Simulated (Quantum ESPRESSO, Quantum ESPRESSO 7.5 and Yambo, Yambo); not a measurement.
# Excitons of TlBr (Pm-3m): kernels and approximations

Wanted: excitons and ε₂ of TlBr (Pm-3m), with cost.

Method: PBE and many-body steps on it, plane waves, in Quantum ESPRESSO 7.5 and Yambo 5.3.0.

## 1. Starting point

The structure is cubic, space group Pm-3m (No. 221). Conventional cell: a = 3.980 Å, b = 3.980 Å, c = 3.980 Å, α = 90.00°, β = 90.00°, γ = 90.00°. Tl has 8 Br at 3.45 Å nearest. Nearest to Br lie 8 Tl at 3.45 Å. Farther neighbours and most contacts between anions are not listed.

As a file:

```cif
data_structure
_symmetry_space_group_name_H-M 'Pm-3m'
_symmetry_Int_Tables_number 221
_cell_length_a 3.9800
_cell_length_b 3.9800
_cell_length_c 3.9800
_cell_angle_alpha 90.000
_cell_angle_beta 90.000
_cell_angle_gamma 90.000
_cell_volume 63.04
loop_
_atom_site_label
_atom_site_type_symbol
_atom_site_symmetry_multiplicity
_atom_site_Wyckoff_symbol
_atom_site_fract_x
_atom_site_fract_y
_atom_site_fract_z
_atom_site_occupancy
Tl1 Tl 1 a 0.00000 0.00000 0.00000 1
Br1 Br 1 b 0.50000 0.50000 0.50000 1
```

The cell and positions come from the Crystallography Open Database and are kept as given unless a step says otherwise. Spin-orbit coupling is left out unless a step names it.

## 2. Empty states on the mesh, 4×4×4 mesh, 162 bands

This step: Quantum ESPRESSO 7.5; DFT, PBE, plane waves, norm-conserving pseudopotentials.

The sums over transitions need many empty states on a uniform mesh; this step solves for them.

File pw.in:

```
&control
  calculation = 'nscf'
  prefix = 'x'
  outdir = 'o'
  pseudo_dir = 'pseudo'
/
&system
  ibrav = 0
  nat = 2
  ntyp = 2
  ecutwfc = 76.0
  nbnd = 162
  force_symmorphic = .true.
/
&electrons
  conv_thr = 1e-9
  electron_maxstep = 80
  diago_full_acc = .true.
  diago_thr_init = 5e-6
/
ATOMIC_SPECIES
  Tl 204.38 Tl.upf
  Br 79.904 Br.upf
CELL_PARAMETERS angstrom
  3.9800000000 0.0000000000 0.0000000000
  0.0000000000 3.9800000000 0.0000000000
  0.0000000000 0.0000000000 3.9800000000
ATOMIC_POSITIONS crystal
  Tl 0.0000000000 0.0000000000 0.0000000000
  Br 0.5000000000 0.5000000000 0.5000000000
K_POINTS automatic
  4 4 4 0 0 0
```

Run with:

```bash
> OMP_NUM_THREADS=1 mpirun -n 8 pw.x -nk 4 -in pw.in > pw.out
```

What it wrote:

```text
Program PWSCF v.7.5 starts

     This program is part of the open-source Quantum ESPRESSO suite
     for quantum simulation of materials; please cite
         "P. Giannozzi et al., J. Phys.:Condens. Matter 21 395502 (2009);
         "P. Giannozzi et al., J. Phys.:Condens. Matter 29 465901 (2017);
         "P. Giannozzi et al., J. Chem. Phys. 152 154105 (2020);
     in publications or presentations arising from this work. More details at

     Atomic positions and unit cell read from directory:
     o/x.save/

     Message from routine setup:
[...]
k = 0.0000 0.0000-0.5000 (  4748 PWs)   bands (ev):

[...]
55.0355  55.1571  55.4642  56.1786  57.0943  57.7847  57.7847  59.0176
     [... 9 further rows ...]
    96.7059  97.5828  98.2717  98.3390  99.8343 100.0236 100.0237 100.1866
   100.1866 100.8100

          k = 0.0000 0.2500 0.2500 (  4741 PWs)   bands (ev):

     [... further k-points ...]

     highest occupied, lowest unoccupied level (ev):     7.5293    9.3938

     XML data file, pseudopotentials, collected wavefunctions

=------------------------------------------------------------------------------=
   JOB DONE.
=------------------------------------------------------------------------------=
```

Wall time 13 s (8 MPI ranks of Arm Neoverse V1, shared host); peak memory 0.64 GiB.

Numbers from this step:

```
gap                                                           : 1.864 eV
k of the valence top                                          : 0, 0, -0.5
k of the conduction bottom                                    : 0, 0, -0.5
least direct gap                                              : 1.864 eV
k points computed                                             : 10
lowest point of the top converged band, above the valence top : 91.5119 eV
```

On this mesh the gap is 1.864 eV.

The density comes from a self-consistent run that is not shown.

## 3. Conversion and set-up

This step: Yambo 5.3.0; conversion and set-up on PBE, plane waves, norm-conserving pseudopotentials.

The states are converted to the many-body program's format and the q mesh is built.

Run with:

```bash
> (cd o/x.save; p2y > p2y.log; mv SAVE ../..); yambo > setup.log
```

What it wrote:

```text
 Yambo, version 5.3.0

 [02] CORE Variables Setup
 =========================

  [02.01] Unit cells
  ==================

  Cell kind             :  CUB
  Atoms in the cell     :  Tl  Br
  number of Tl atoms    :  1
  number of Br atoms    :  1

  List of atomic masses
  Mass of Tl    :  204.3800
  Mass of Br    :  79.90400

  List of atomic coordinates    : [cc]
  Tl1       :  0.000000  0.000000  0.000000  order 1
  Br1       :  3.760555  3.760555  3.760555  order 2

  Alat factors          :  7.521110  7.521110  7.521110 [a.u.]
  Direct lattice volume :  425.4473 [a.u.]
[...]
IBZ Q-points                                      :  10
 BZ  Q-points                                      :   64

 K/Q-points units:
 rlu = crystal or reduced units; cc = cartesian coordinates; iku = interal k-units

 Q [ 1]         [rlu]:  0.000000  0.000000  0.000000
 Q [ 2]         [rlu]:  0.000000  0.000000  0.250000
 Q [ 3]         [rlu]:  0.000000  0.000000 -0.500000
[...]
Q [ 8]         [rlu]:  0.250000  0.250000 -0.500000
 Q [ 9]         [rlu]:  0.250000 -0.500000 -0.500000
 Q [10]         [rlu]: -0.500000 -0.500000 -0.500000

  [03.01] X indexes
  =================

   [03.01.01] Sigma indexes
   ========================

 [06] Game Over & Game summary
```

## 4. Screening and self-energy, 4×4×4 mesh, 162 bands, screening to 197.3 eV

G0W0 replaces the xc potential by the self-energy, built once from these orbitals. Only a window of levels is corrected, while the sums run over the empty bands that the input names.

This step: G0W0 on PBE, plane waves, norm-conserving pseudopotentials.

File gw1.in:

```
HF_and_locXC
gw0
dyson
ppa
em1d
rim_cut
RandQpts= 1000000
RandGvec= 1 RL
EXXRLvcs= 76 Ry
VXCRLvcs= 304 Ry
Chimod= "HARTREE"
% BndsRnXp
 1 | 162 |
%
NGsBlkXp= 14.5 Ry
% LongDrXp
 1 | 1 | 1 |
%
% GbndRnge
 1 | 162 |
%
DysSolver= "n"
ExtendOut
PPAPntXp= 27.21138 eV
% QPkrange
 1 | 10 | 17 | 25 |
%
```

Run with:

```bash
> OMP_NUM_THREADS=1 mpirun -n 8 yambo -F gw1.in -J gw1 -C gw1 > gw1.log
```

What it wrote:

```text
 Yambo, version 5.3.0

 [02] CORE Variables Setup
 =========================

  [... cell, symmetries and grids as in the set-up ...]

  [02.05] Energies & Occupations
  ==============================

  [X] === General ===
  [X] Electronic Temperature                        :  0.000000  0.000000 [eV K]
  [X] Bosonic    Temperature                        :  0.000000  0.000000 [eV K]
  [X] Finite Temperature mode                       : no
  [X] El. density                                   :  0.60275E+24 [cm-3]
[...]
Sx RL components                                 :   4801

   QP @ state[ 1 ] K range                          :   1  10
   QP @ state[ 1 ] b range                          :  17  25
   GF energies kind                                 : Perdew, Burke & Ernzerhof(X)+Perdew, Burke & Ernzerhof(C)
   GF WF`s kind                                     : Perdew, Burke & Ernzerhof(X)+Perdew, Burke & Ernzerhof(C)
   Xs energies kind                                 : Perdew, Burke & Ernzerhof(X)+Perdew, Burke & Ernzerhof(C)
   Xs WF`s kind                                     : Perdew, Burke & Ernzerhof(X)+Perdew, Burke & Ernzerhof(C)

 [11] Game Over & Game summary
```

Numbers from this step:

* G0W0 gap on the mesh: 3.454 eV
* starting gap on the mesh: 1.864 eV
* k of the valence top: 0, 0, -0.5
* k of the conduction bottom: 0, 0, -0.5
* least direct G0W0 gap on the computed points: 3.454 eV

The gap on the mesh goes from 1.86 eV to 3.45 eV, a correction of +1.59 eV.

The gap opens by 1.590 eV; the next steps shift the empty bands rigidly by 1.590 eV.

## 5. Excitons

Optical absorption needs the electron-hole interaction, solved here in a basis of vertical transitions on the mesh.

This step: Bethe-Salpeter equation on PBE with a scissors shift, plane waves, norm-conserving pseudopotentials.

File bse3.in:

```
optics
bss
bse
em1s
dipoles
rim_cut
RandQpts= 1000000
RandGvec= 1 RL
Chimod= "HARTREE"
BSKmod= "SEX"
BSEmod= "resonant"
BSSmod= "d"
BSENGexx= 30 Ry
BSENGBlk= 6 Ry
% BSEQptR
 1 | 1 |
%
% BSEBands
 16 | 25 |
%
% BEnRange
 0 | 8 | eV
%
% BDmRange
 0.1 | 0.1 | eV
%
BEnSteps= 161
% BLongDir
 1 | 0 | 0 |
%
% BndsRnXs
 1 | 85 |
%
NGsBlkXs= 6 Ry
% LongDrXs
 1 | 1 | 1 |
%
% KfnQP_E
 1.59 | 1.0 | 1.0 |
%
WRbsWF
```

Run with:

```bash
> OMP_NUM_THREADS=1 mpirun -n 8 yambo -F bse3.in -J bse3 -C bse3 > bse3.log
```

What it wrote:

```text
 Yambo, version 5.3.0

 [02] CORE Variables Setup
 =========================

  [... cell, symmetries and grids as in the set-up ...]

  [02.05] Energies & Occupations
  ==============================

  [X] === General ===
  [X] Electronic Temperature                        :  0.000000  0.000000 [eV K]
  [X] Bosonic    Temperature                        :  0.000000  0.000000 [eV K]
  [X] Finite Temperature mode                       : no
  [X] El. density                                   :  0.60275E+24 [cm-3]
  [X] Fermi Level                                   :  7.529347 [eV]

  [X] === Gaps and Widths ===
  [X] Conduction Band Min                           :  1.864470 [eV]
  [X] Valence Band Max                              :  0.000000 [eV]
  [X] Filled Bands                                  :  19
  [X] Empty Bands                                   :   20  162
  [X] Direct Gap                                    :  1.864470 [eV]
  [X] Direct Gap localized at k                     :  3
  [X] Indirect Gap                                  :  1.864470 [eV]
  [X] Indirect Gap between kpts                     :  3  3
  [X] Last valence band width                       :  1.916832 [eV]
  [X] 1st conduction band width                     :  5.155642 [eV]

 [03] Transferred momenta grid and indexing
 ==========================================

 [BZ sampling] Q-grid is User defined and/or read from the database

 IBZ Q-points                                      :  10
 BZ  Q-points                                      :   64

 K/Q-points units:
 rlu = crystal or reduced units; cc = cartesian coordinates; iku = interal k-units

 Q [ 1]         [rlu]:  0.000000  0.000000  0.000000
 Q [ 2]         [rlu]:  0.000000  0.000000  0.250000
 Q [ 3]         [rlu]:  0.000000  0.000000 -0.500000
 Q [ 4]         [rlu]:  0.000000  0.250000  0.250000
 Q [ 5]         [rlu]:  0.000000  0.250000 -0.500000
 Q [ 6]         [rlu]:  0.000000 -0.500000 -0.500000
 Q [ 7]         [rlu]:  0.250000  0.250000  0.250000
 Q [ 8]         [rlu]:  0.250000  0.250000 -0.500000
 Q [ 9]         [rlu]:  0.250000 -0.500000 -0.500000
 Q [10]         [rlu]: -0.500000 -0.500000 -0.500000

  [03.01] X + BSE indexes
  =======================

   [03.01.01] Sigma indexes
   ========================

 [04] Coloumb potential Random Integration (RIM)
 ===============================================

  [04.01] RIM initialization
  ==========================

  * Diagonal components only detected *

  8 x (sBL volume)        :  0.072879 [a.u.]
  sBZ random points       :  1000000
  Points outside the sBZ  :   7992674
  RL volume               :  0.583034 [a.u.]
  Integrated volume       :  0.583568 [a.u.]

  [04.02] RIM integrals
  =====================

  Gamma point sphere radius             :  0.075768 [a.u.]
  Points outside the sphere             :   799758
  [Int_sBZ(q=0) 1/q^2]*(Vol_sBZ)^(-1/3) =:  7.677921
                                 should be <:  7.795600

  Summary of Coulomb integrals for non-metallic bands |Q|[au] RIM/Bare

  Q [1] 0.100000E-4 0.984904 * Q [2] 0.208852 1.050352
  Q [4] 0.295361 1.048056 * Q [7] 0.361742 1.034451
  Q [3] 0.417703 1.019613 * Q [5] 0.467007 1.017752
  Q [8] 0.511580 1.015471 * Q [6] 0.590722 1.012155
  Q [9] 0.626555 1.010963 * Q [10] 0.723483 1.008585

 [WARNING] [Xs] User bands 1-85 break level degeneracy

 [WARNING] [BS] User bands 16-25 break level degeneracy

 [05] External/Internal QP corrections
 =====================================

 [QP_apply] Action to be applied: USER defined scissor

  [05.01]  QP corrections report
  ==============================

  [K+QP] === General ===
  [K+QP] Electronic Temperature                     :  0.000000  0.000000 [eV K]
  [K+QP] Bosonic    Temperature                     :  0.000000  0.000000 [eV K]
  [K+QP] Finite Temperature mode                    : no
  [K+QP] El. density                                :  0.60275E+24 [cm-3]
  [K+QP] Fermi Level                                :  0.000000 [eV]

  [K+QP] === Gaps and Widths ===
[...]
[K+QP] Direct Gap                                 :  3.454470 [eV]
  [K+QP] Direct Gap localized at k                  :  3
  [K+QP] Indirect Gap                               :  3.454470 [eV]
  [K+QP] Indirect Gap between kpts                  :  3  3
  [K+QP] Last valence band width                    :  1.916832 [eV]
  [K+QP] 1st conduction band width                  :  5.155642 [eV]

  [coarse-grid] Minimum Bare Gap        [ev]:  1.864470
  [coarse-grid] Minimum Gap Correction  [ev]:  1.590000

  Eqp @ K [ 1]
  -125.4588  -70.5642  -70.5642  -70.5642  -59.4697  -59.4697  -59.4697  -59.4694
  -59.46942 -13.73551 -10.10680 -10.10680  -9.93090  -9.93090  -9.93090  -4.64828
  -1.299693 -1.299693 -1.299693  8.610112  8.610112  8.820828  8.820828  8.820828
   12.74847  15.06238  15.06238  15.06238  16.81236  16.81236  16.81236  17.53094
   17.53094  22.03247  22.03247  22.03247  22.63656  25.49308  25.49308  25.49308
  Eqp @ K [ 2]
  -125.4589  -70.5644  -70.5642  -70.5642  -59.4697  -59.4697  -59.4697  -59.4694
[...]
Eqp @ K [ 3]
[...]
Eqp @ K [ 4]
[...]
Eqp @ K [ 5]
[...]
Eqp @ K [ 6]
[...]
Eqp @ K [ 7]
[...]
Eqp @ K [ 8]
[...]
Eqp @ K [ 9]
[...]
-1.91683  -1.91683  -1.91683   3.74028   3.74028   3.74028  14.40216  14.40216
   14.40216  17.83402  18.44227  18.44227  18.89397  18.89397  18.89397  21.80304
   21.80304  21.80304  23.16453  23.16453  23.16453  24.24200  24.24200  24.24200

 [06] Dipoles
 ============

  [06.01] Setup: observables and procedures
  =========================================

  [WARNING] [r,Vnl^pseudo] included in position and velocity dipoles.

  [WARNING] In case H contains other non local terms, these are neglected

 [07] Static Dielectric Matrix
 =============================

 [SLK-Inversion]  Pools        :  2
 [SLK-Inversion]  BLACS grid   :  2  2

 [WR./bse3//ndb.em1s]------------------------------------------------------------
  Brillouin Zone Q/K grids (IBZ/BZ)                :   10   64   10   64
  RL vectors                                       :   6031 [WF]
  Coulomb cutoff potential                         : none
  Electronic Temperature                           :  0.000000 [K]
  Bosonic    Temperature                           :  0.000000 [K]
  Static diel. fun.  energies                      : Perdew, Burke & Ernzerhof(X)+Perdew, Burke & Ernzerhof(C)
  wavefunctions                                    : Perdew, Burke & Ernzerhof(X)+Perdew, Burke & Ernzerhof(C)
  Global Gauge                                     : length
  X matrix size                                    :  123
  X band range                                     :    1   85
  X e/h energy range                               : -1.000000 -1.000000 [eV]
  X Time ordering                                  : T
  X Hxc Kernel                                     : HARTREE
  X Drude frequency                                :  0.000000  0.000000
  X poles                                          :  100.0000 [o/o]
  RL vectors in the sum                            :   6031
  [r,Vnl] included                                 : yes
  Field direction                                  :  0.577350E-5  0.577350E-5  0.577350E-5
  BZ energy Double Grid                            : no
  BZ energy DbGd points                            : 0
  BZ Q point size factor                           : -1.000000
  X Optical Averaged directions                    : none

 [08] Bethe Salpeter Equation driver
 ===================================

  [08.01] Bethe Salpeter Equation @q1
  ===================================

   [08.01.01] Transition pre-analysis @q1
   ======================================

   [08.01.02] Transition Groups build-up @q1
   =========================================

   [BSK] Transition groups (total):   40
   [BSK] Size (resonant):  1536
   [BSK]         (total):  1536
   [BSK] N. of matrices :  1

   [08.01.03] Loading Dipoles @q1
   ==============================

   [08.01.04] Independent Particles properties @q1
   ===============================================

   ==========================================================

   [BSE] Exchange components :  1213
   [BSE] Correlation components :   123   461

    [08.01.05.01] Screened interaction header I/O
    =============================================

    [08.01.05.02] Main kernel loop
    ==============================

    [08.01.05.03] Wave-Function Phases
    ==================================

    [BSE] WF phases found       :  42.02083 [o/o]

   [08.01.06] BSE solver(s) @q1
   ============================

   [SLK-Digonalization]  Pools        :  2
   [SLK-Digonalization]  BLACS grid   :  2  2

   [08.01.07] Diago Solver @q1
   ===========================

 [11] Game Over & Game summary
```

This step gave:

```
transitions in the window                                      : 1536
direct gap of the transition levels                            : 3.454 eV
lowest state                                                   : 3.126 eV
first strong exciton (over a fiftieth of the strongest listed) : 3.126 eV
binding of the lowest state below the direct gap               : 0.3284 eV
Coulomb term of one mesh cell                                  : 0.3925 eV
```

The binding is 0.84 times the screened Coulomb term of one mesh cell (0.39 eV), so it is not shown settled.

The lowest state lies at 3.126 eV, 0.328 eV under the direct gap.

Lines within 3 meV are set at the lowest of them, and the highest group, which the list may cut short, is left out. Lines of the exciton spectrum (strongest = 100):

```
position (eV)  lines merged  strength, relative
        3.126             3                  28
        3.896             3                  38
        3.926             3                 0.0
        5.156             3                 100
        5.248             1                 0.0
        5.258             6                 0.0
        5.269             2                 0.0
```

The ε₂ has structure finer than the step of the table below, so its rows give means over 0.2 eV, whole bins alone (the curve runs from 0 to 8 eV). Peaks (eV: height): BSE 3.15: 10.0, 3.90: 14.1, 5.15: 37.4, 6.00: 23.2; no electron-hole interaction 3.45: 7.97, 4.25: 9.53, 5.60: 19.1, 6.50: 23.3, 7.85: 7.65.

Field along x; broadening 0.1 eV; transition window only. Limits: finite bands, cutoff and mesh; no spin-orbit coupling; coarse k mesh; exciton not shown settled in the k mesh. The ε₂ by photon energy; means over each step:

```
photon energy (eV)     BSE  no electron-hole interaction
               0.2  0.0542                        0.0392
               0.4  0.0596                        0.0425
               0.6  0.0660                        0.0463
               0.8  0.0736                        0.0507
               1.0  0.0828                        0.0559
               1.2  0.0941                        0.0620
               1.4   0.109                        0.0695
               1.6   0.127                        0.0787
               1.8   0.153                        0.0905
               2.0   0.189                         0.106
               2.2   0.246                         0.127
               2.4   0.344                         0.158
               2.6   0.551                         0.208
               2.8    1.19                         0.301
               3.0    4.91                         0.520
               3.2    7.00                          1.36
               3.4    2.09                          5.67
               3.6    2.24                          3.31
               3.8    8.24                          1.25
               4.0    7.83                          1.84
               4.2    2.11                          6.81
               4.4    1.44                          3.93
               4.6    1.78                          1.21
               4.8    3.47                         0.892
               5.0    13.5                          1.05
               5.2    28.8                          1.77
               5.4    11.0                          5.29
               5.6    6.21                          16.3
               5.8    10.3                          10.2
               6.0    19.1                          6.90
               6.2    8.62                          9.55
               6.4    4.00                          16.8
               6.6    2.55                          18.6
               6.8    3.54                          8.00
               7.0    4.73                          4.87
               7.2    2.57                          4.43
               7.4    3.21                          5.13
               7.6    3.61                          3.31
               7.8    2.58                          6.07
```

The program warns that the window of bands cuts a degenerate level, which breaks the symmetry of states and spectrum.

[end of part 1 of 3]

[Paths, hosts, dates, memory and timing lines, banners, echoed tables and standing remarks are left out of the program output.]

[Logs are printed without paths, hosts, clocks, repeated set-up lines and the standing remarks that a program may print on its own settings, such as how far it seeks lower states.]

[Runs of the session that timed out or met a known fault of the program may be left out.]

[Hosts, paths, dates, database ids (printed as entryN), source tags and the programs' standing remarks are cut or masked in the printed files.]
